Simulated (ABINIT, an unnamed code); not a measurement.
# Rb (Im-3m): electron-phonon coupling, part 3 of 6

Aim: phonons of metallic Rb (Im-3m) and how strongly they couple to the electrons.

ABINIT 10.8.3; DFT PBE, scalar-relativistic, plane waves, PseudoDojo norm-conserving pseudopotentials.

So far. Step 2 (Relaxing the cell and atoms): The volume changes by +0.8 % from the cell with which this run began. Step 3 (Ground state): The cell stands at -0.23 GPa: the relaxation ran with a smoothed and higher cutoff, and the difference is a stress of the finite basis. The relaxed cell has a = 5.677 Å (conventional setting).

The database entry behind the starting cell lists a temperature near 78 K, so it need not match the best structure at ambient conditions.

### 6. Dispersion

anaddb transforms the dynamical matrices to force constants and back along the path; points of the mesh come back as solved, but for the sum rule and, in polar crystals, the LO-TO term at Γ; the rest is interpolation.

Input file anaddb.abi:

```
ddb_filepath "all_DDB"
output_file "anaddb.abo"
outdata_prefix "anaddb"
ifcflag 1
ngqpt 4 4 4
nqshft 1
q1shft 0.0 0.0 0.0
asr 1
chneut 0
dipdip 0
dipquad 0
quadquad 0
enunit 0
eivec 0
nph1l 62
qph1l 
    0.0 0.0 0.0 1.0
    0.05 -0.05 0.05 1.0
    0.1 -0.1 0.1 1.0
    0.15 -0.15 0.15 1.0
    0.2 -0.2 0.2 1.0
    0.25 -0.25 0.25 1.0
    0.3 -0.3 0.3 1.0
    0.35 -0.35 0.35 1.0
    0.4 -0.4 0.4 1.0
    0.45 -0.45 0.45 1.0
    0.5 -0.5 0.5 1.0
    0.45 -0.45 0.5 1.0
    0.4 -0.4 0.5 1.0
    0.35 -0.35 0.5 1.0
    0.3 -0.3 0.5 1.0
    0.25 -0.25 0.5 1.0
    0.2 -0.2 0.5 1.0
    0.15 -0.15 0.5 1.0
    0.1 -0.1 0.5 1.0
    0.05 -0.05 0.5 1.0
    0.0 0.0 0.5 1.0
    0.0 0.0 0.45 1.0
    0.0 0.0 0.4 1.0
    0.0 0.0 0.35 1.0
    0.0 0.0 0.3 1.0
    0.0 0.0 0.25 1.0
    0.0 0.0 0.2 1.0
    0.0 0.0 0.15 1.0
    0.0 0.0 0.1 1.0
    0.0 0.0 0.05 1.0
    0.0 0.0 0.0 1.0
    0.025 0.025 0.025 1.0
    0.05 0.05 0.05 1.0
    0.075 0.075 0.075 1.0
    0.1 0.1 0.1 1.0
    0.125 0.125 0.125 1.0
    0.15 0.15 0.15 1.0
    0.175 0.175 0.175 1.0
    0.2 0.2 0.2 1.0
    0.225 0.225 0.225 1.0
    0.25 0.25 0.25 1.0
    0.275 0.175 0.275 1.0
    0.3 0.1 0.3 1.0
    0.325 0.025 0.325 1.0
    0.35 -0.05 0.35 1.0
    0.375 -0.125 0.375 1.0
    0.4 -0.2 0.4 1.0
    0.425 -0.275 0.425 1.0
    0.45 -0.35 0.45 1.0
    0.475 -0.425 0.475 1.0
    0.5 -0.5 0.5 1.0
    0.25 0.25 0.25 1.0
    0.225 0.225 0.275 1.0
    0.2 0.2 0.3 1.0
    0.175 0.175 0.325 1.0
    0.15 0.15 0.35 1.0
    0.125 0.125 0.375 1.0
    0.1 0.1 0.4 1.0
    0.075 0.075 0.425 1.0
    0.05 0.05 0.45 1.0
    0.025 0.025 0.475 1.0
    0.0 0.0 0.5 1.0
```

Input file mrgddb.in:

```
all_DDB
merged
8
dfpt_gammao_DDB
dfpt_qo_DS1_DDB
dfpt_qo_DS2_DDB
dfpt_qo_DS3_DDB
dfpt_qo_DS4_DDB
dfpt_qo_DS5_DDB
dfpt_qo_DS6_DDB
dfpt_qo_DS7_DDB
```

Command:

```console
> mrgddb < mrgddb.in > mrgddb.log
> OMP_NUM_THREADS=1 anaddb anaddb.abi > anaddb.log
```

Numbers of over 12 decimals in the logs are rounded to 6 here.

anaddb.abo, the main output file:

```text
[banners, grids, parts of the stress and lines that vanish by symmetry left out]
-outvars_anaddb: echo values of input variables ----------------------

 Flags :
[...]
Phonon wavevector (reduced coordinates) :  0.00000  0.00000  0.00000
 Phonon energies in Hartree :
[...]
Phonon frequencies in cm-1    :
-  0.000000E+00  0.000000E+00  0.000000E+00
[...]
Phonon wavevector (reduced coordinates) :  0.05000 -0.05000  0.05000
 Phonon energies in Hartree :
[...]
Phonon frequencies in cm-1    :
-  6.461786E+00  6.461786E+00  8.118000E+00
[...]
Phonon wavevector (reduced coordinates) :  0.10000 -0.10000  0.10000
 Phonon energies in Hartree :
[...]
Phonon frequencies in cm-1    :
-  1.287440E+01  1.287440E+01  1.579612E+01
[...]
Phonon wavevector (reduced coordinates) :  0.15000 -0.15000  0.15000
 Phonon energies in Hartree :
[...]
Phonon frequencies in cm-1    :
-  1.912418E+01  1.912418E+01  2.266456E+01
  Phonon wavevector (reduced coordinates) :  0.20000 -0.20000  0.20000
 Phonon energies in Hartree :
[...]
Phonon frequencies in cm-1    :
-  2.502853E+01  2.502853E+01  2.849343E+01
  Phonon wavevector (reduced coordinates) :  0.25000 -0.25000  0.25000
 Phonon energies in Hartree :
[...]
Phonon frequencies in cm-1    :
-  3.038745E+01  3.038745E+01  3.323687E+01
  Phonon wavevector (reduced coordinates) :  0.30000 -0.30000  0.30000
 Phonon energies in Hartree :
[...]
Phonon frequencies in cm-1    :
-  3.503528E+01  3.503528E+01  3.700769E+01
  Phonon wavevector (reduced coordinates) :  0.35000 -0.35000  0.35000
 Phonon energies in Hartree :
[...]
Phonon frequencies in cm-1    :
-  3.884726E+01  3.884726E+01  3.996738E+01
  Phonon wavevector (reduced coordinates) :  0.40000 -0.40000  0.40000
 Phonon energies in Hartree :
[...]
Phonon frequencies in cm-1    :
-  4.170947E+01  4.170947E+01  4.219120E+01
  Phonon wavevector (reduced coordinates) :  0.45000 -0.45000  0.45000
 Phonon energies in Hartree :
[...]
Phonon frequencies in cm-1    :
-  4.349965E+01  4.349965E+01  4.361515E+01
  Phonon wavevector (reduced coordinates) :  0.50000 -0.50000  0.50000
 Phonon energies in Hartree :
[...]
Phonon frequencies in cm-1    :
-  4.411093E+01  4.411093E+01  4.411093E+01
  Phonon wavevector (reduced coordinates) :  0.45000 -0.45000  0.50000
 Phonon energies in Hartree :
[...]
Phonon frequencies in cm-1    :
-  4.350052E+01  4.380548E+01  4.416615E+01
  Phonon wavevector (reduced coordinates) :  0.40000 -0.40000  0.50000
 Phonon energies in Hartree :
[...]
Phonon frequencies in cm-1    :
-  4.170633E+01  4.291459E+01  4.433386E+01
  Phonon wavevector (reduced coordinates) :  0.35000 -0.35000  0.50000
 Phonon energies in Hartree :
[...]
Phonon frequencies in cm-1    :
-  3.883465E+01  4.151007E+01  4.461629E+01
[...]
Phonon wavevector (reduced coordinates) :  0.17500  0.17500  0.32500
 Phonon energies in Hartree :
[...]
Phonon frequencies in cm-1    :
-  2.701747E+01  3.429496E+01  4.144014E+01
  Phonon wavevector (reduced coordinates) :  0.15000  0.15000  0.35000
 Phonon energies in Hartree :
[...]
Phonon frequencies in cm-1    :
-  2.396104E+01  3.362257E+01  4.301087E+01
  Phonon wavevector (reduced coordinates) :  0.12500  0.12500  0.37500
 Phonon energies in Hartree :
[...]
Phonon frequencies in cm-1    :
-  2.081938E+01  3.283223E+01  4.432703E+01
  Phonon wavevector (reduced coordinates) :  0.10000  0.10000  0.40000
 Phonon energies in Hartree :
[...]
Phonon frequencies in cm-1    :
-  1.766667E+01  3.199120E+01  4.539193E+01
  Phonon wavevector (reduced coordinates) :  0.07500  0.07500  0.42500
 Phonon energies in Hartree :
[...]
Phonon frequencies in cm-1    :
-  1.462073E+01  3.118559E+01  4.621094E+01
  Phonon wavevector (reduced coordinates) :  0.05000  0.05000  0.45000
 Phonon energies in Hartree :
[...]
Phonon frequencies in cm-1    :
-  1.188918E+01  3.051218E+01  4.679017E+01
  Phonon wavevector (reduced coordinates) :  0.02500  0.02500  0.47500
 Phonon energies in Hartree :
[...]
Phonon frequencies in cm-1    :
-  9.850270E+00  3.006291E+01  4.713515E+01
  Phonon wavevector (reduced coordinates) :  0.00000  0.00000  0.50000
 Phonon energies in Hartree :
[...]
Phonon frequencies in cm-1    :
-  9.061221E+00  2.990490E+01  4.724970E+01
-
```

This step gave:

* lowest frequency on the path: 0 cm⁻¹

Anaddb. The phonon branches at the labelled points (cm⁻¹):

| point | branch 1 | branch 2 | branch 3 |
| --- | --- | --- | --- |
| Γ | 0 | 0 | 0 |
| halfway | 30 | 30 | 33 |
| H | 44 | 44 | 44 |
| halfway | 30 | 38 | 46 |
| N | 9 | 30 | 47 |
| halfway | 7 | 21 | 33 |
| Γ | 0 | 0 | 0 |
| halfway | 19 | 19 | 38 |
| P | 35 | 35 | 35 |
| halfway | 24 | 42 | 42 |
| H | 44 | 44 | 44 |
| jump to P | 35 | 35 | 35 |
| halfway | 21 | 33 | 44 |
| N | 9 | 30 | 47 |

The phonon branches as a text plot (rows in cm⁻¹):

```
     46 |                ******                               ***
     44 |          ******      *                       ****
     42 |         *   **        *           ***     ***  *  **
     40 |        *      *                      *   *    *
     38 |        *     * *                 *     **        *
     36 |       *
     34 |       *       * *                     *      *   ***
     32 |     **           *     *        *    *           *  *
     30 |     **         *  **                *  *             **
     29 |    *                **                      *
     27 |                 *     * *      *   *              *
     25 |    *                                    *          *
     23 |   *                               *        *
     21 |                        * *               **
     19 |   *                           *  *
     17 |  *                      *                           *
     15 |                  *        *     *
     13 |  *                       *                           *
     11 |                   *            *                      *
      9 | *                  ****   *  *
      7 | *                      *   *  *
      5 |                         ** *
      3 |                           *  *
      1 |*                           **
         Γ           H       N        Γ         P        H|P    N
```

All branches are real along the path.

### 7. Sums over the zone

Sums over the zone need many more wavevectors than were solved, so the interpolation is sampled on a dense mesh.

Input file anaddb.abi:

```
ddb_filepath "all_DDB"
output_file "anaddb.abo"
outdata_prefix "anaddb"
ifcflag 1
ngqpt 4 4 4
nqshft 1
q1shft 0.0 0.0 0.0
asr 1
chneut 0
dipdip 0
dipquad 0
quadquad 0
prtdos 2
ng2qpt 11 11 11
dosdeltae 4.5563e-06
ntemper 11
temperinc 100.0
tempermin 0.0
```

Command:

```console
> OMP_NUM_THREADS=1 anaddb anaddb.abi > anaddb.log
```

anaddb.abo, the main output file:

```text
[banners, grids, parts of the stress and lines that vanish by symmetry left out]
-outvars_anaddb: echo values of input variables ----------------------

 Flags :
     ifcflag         1
 Miscellaneous information :
         asr         1
      chneut         0
 Interatomic Force Constants Inputs :
      dipdip         0
     dipquad         0
    quadquad         0
      ifcana         0
      ifcout         0
 Description of grid 1 :
        brav         1
       ngqpt         4         4         4
      nqshft         1
      q1shft
                     0.00000000E+00  0.00000000E+00  0.00000000E+00
 Phonon DOS information :
   dosdeltae  4.55630000E-06
    dossmear  4.55633525E-06
 Description of grid 2 (Fourier interp. or BZ sampling):
      ng2qpt        11        11        11
      ngrids         4
      q2shft         0.00000000E+00  0.00000000E+00  0.00000000E+00

================================================================================

 read the DDB information and perform some checks

  ==== Info on the Cryst% object ====
 Real(R)+Recip(G) space primitive vectors, cartesian coordinates (Bohr,Bohr^-1):
 R(1)= -5.3636248  5.3636248  5.3636248  G(1)=  0.0000000  0.0932205  0.0932205
 R(2)=  5.3636248 -5.3636248  5.3636248  G(2)=  0.0932205  0.0000000  0.0932205
 R(3)=  5.3636248  5.3636248 -5.3636248  G(3)=  0.0932205  0.0932205  0.0000000
 Unit cell volume ucvol=  6.1721314E+02 bohr^3
 Angles (23,13,12)=  1.09471221E+02  1.09471221E+02  1.09471221E+02 degrees
 Time-reversal symmetry is present
 Reduced atomic positions [iatom, xred, symbol]:
    1)    0.0000000  0.0000000  0.0000000  Rb

 DDB file with 8 blocks has been read.

================================================================================

 Calculation of the interatomic forces

       Homogeneous q point set in the B.Z.
 Grid q points  :       64
  1)   0.00000000E+00  0.00000000E+00  0.00000000E+00
  2)   2.50000000E-01  0.00000000E+00  0.00000000E+00
  3)   5.00000000E-01  0.00000000E+00  0.00000000E+00
  4)  -2.50000000E-01  0.00000000E+00  0.00000000E+00
  5)   0.00000000E+00  2.50000000E-01  0.00000000E+00
  6)   2.50000000E-01  2.50000000E-01  0.00000000E+00
  7)   5.00000000E-01  2.50000000E-01  0.00000000E+00
  8)  -2.50000000E-01  2.50000000E-01  0.00000000E+00
  9)   0.00000000E+00  5.00000000E-01  0.00000000E+00
 10)   2.50000000E-01  5.00000000E-01  0.00000000E+00
 11)   5.00000000E-01  5.00000000E-01  0.00000000E+00
 12)  -2.50000000E-01  5.00000000E-01  0.00000000E+00
 13)   0.00000000E+00 -2.50000000E-01  0.00000000E+00
 14)   2.50000000E-01 -2.50000000E-01  0.00000000E+00
[...]
58)   2.50000000E-01  5.00000000E-01 -2.50000000E-01
 59)   5.00000000E-01  5.00000000E-01 -2.50000000E-01
 60)  -2.50000000E-01  5.00000000E-01 -2.50000000E-01
 61)   0.00000000E+00 -2.50000000E-01 -2.50000000E-01
 62)   2.50000000E-01 -2.50000000E-01 -2.50000000E-01
 63)   5.00000000E-01 -2.50000000E-01 -2.50000000E-01
 64)  -2.50000000E-01 -2.50000000E-01 -2.50000000E-01

 The interatomic forces have been obtained

================================================================================

 Calculation of phonon density of states

 Average speed of sound partial sums:     0.4735421274E-03 (at units)
-                                   =           1.0360 [km/s]

 Debye frequency from partial sums:     0.2167856621E-03 (Ha)
-                                 =     0.1426381135E+01 (THz)
-Debye temperature from partial sums:     0.6845549782E+02 (K)

 Average speed of sound:     0.2839980855E-03 (at units)
-                      =           0.6213 [km/s]

 Debye frequency from DOS:     0.1300131698E-03 (Ha)
-                        =     0.8554455625E+00 (THz)
-Debye temperature from DOS:     0.4105491190E+02 (K)

-
```

Numbers from this step:

| Property | Result |
| --- | --- |
| share of modes beyond 3i cm⁻¹ on the dense interpolated mesh | 0 |
| zero-point energy per atom | 5.68 meV |
| heat capacity at 300 K | 24.89 J/(mol atoms K) |
| vibrational entropy at 300 K | 74.94 J/(mol atoms K) |

The phonon density of states has structure finer than the step of the table below, so its rows give means over 5 cm⁻¹, whole bins alone (the curve runs from -30 to 77 cm⁻¹). Peaks (cm⁻¹: height): 44.0: 0.264.

Tetrahedra. Table of phonon density of states by wavenumber; means over each step:

| wavenumber (cm⁻¹) | phonon density of states (1/cm⁻¹/cell) |
| --- | --- |
| -5 | 0 |
| 0 | 2.9e-4 |
| 5 | 0.00427 |
| 10 | 0.0302 |
| 15 | 0.0613 |
| 20 | 0.0737 |
| 25 | 0.0621 |
| 30 | 0.0849 |
| 35 | 0.0854 |
| 40 | 0.0866 |
| 45 | 0.117 |
| 50 | 0 |

Harmonic thermodynamic functions per atom, summed over the density of states scaled to three modes an atom; melting is ignored. Thermodynamic functions:

| T (K) | F_vib (meV/atom) | S (J/mol-atom/K) | C_V (J/mol-atom/K) |
| --- | --- | --- | --- |
| 0 | 5.68 | 0 | 0 |
| 50 | -2.27 | 31.11 | 23.24 |
| 100 | -23.16 | 47.74 | 24.5 |
| 200 | -82.51 | 64.86 | 24.83 |
| 300 | -155.3 | 74.94 | 24.89 |
| 400 | -236.9 | 82.11 | 24.91 |
| 500 | -325 | 87.67 | 24.93 |
| 600 | -418.2 | 92.21 | 24.93 |
| 700 | -515.9 | 96.06 | 24.93 |
| 800 | -617.2 | 99.39 | 24.94 |
| 900 | -721.7 | 102.3 | 24.94 |
| 1000 | -829.2 | 105 | 24.94 |

At 300 K the heat capacity has reached 100 % of the Dulong-Petit value.

### 8. Levels on a dense mesh

The coupling is a sum over pairs of states at the Fermi level and needs a much denser mesh than the density does.

Input file nscf.abi:

```
# bands on a dense mesh
iscf -2
getden_filepath "gso_DEN"
tolwfr 1.0d-16
nbdbuf 2
prtwf 1

# basis, mesh and filling
ecut 20.0
ngkpt 16 16 16
nshiftk 1
shiftk 0.0 0.0 0.0
istwfk *1
occopt 7
tsmear 0.01
nband 10
nstep 100
diemac 1000000.0
prtebands 0
prtgsr 0

# cell and atoms
acell 3*1.0 Angstrom
rprim 
    -2.838308012 2.838308012 2.838308012
    2.838308012 -2.838308012 2.838308012
    2.838308012 2.838308012 -2.838308012
ntypat 1
znucl 37
natom 1
typat 1
xred 
    0.0 0.0 0.0
pp_dirpath "./pseudo"
pseudos "Rb.upf"
```

Command:

```console
> OMP_NUM_THREADS=1 mpirun -n 4 abinit nscf.abi > nscf.log
```

nscf.abo, the main output file:

```text
[banners, grids, parts of the stress and lines that vanish by symmetry left out]
- input  file    -> nscf.abi
- output file    -> nscf.abo
- root for input  files -> nscfi
[...]
Symmetries : space group Im -3 m (#229); Bravais cI (body-center cubic)
[...]
mpw =        2661          nfft =       64000          nkpt =         145
[...]
== DATASET  1 ==================================================================
[...]
cutoff_energies: {ecut:  20.0, pawecutdg:  -1.0, }
[...]
-outvars: echo values of variables after computation
            acell      1.8897261259E+00  1.8897261259E+00  1.8897261259E+00 Bohr
================================================================================
```

[end of part 3 of 6]

[Host names and launcher messages were left out of these logs when they were recorded.]

[Logs are printed without paths, hosts, clocks, repeated set-up lines and the standing remarks that a program may print on its own settings, such as how far it seeks lower states.]

[Hosts, paths, dates, database ids (printed as entryN), source tags and the programs' standing remarks are cut or masked in the printed files.]
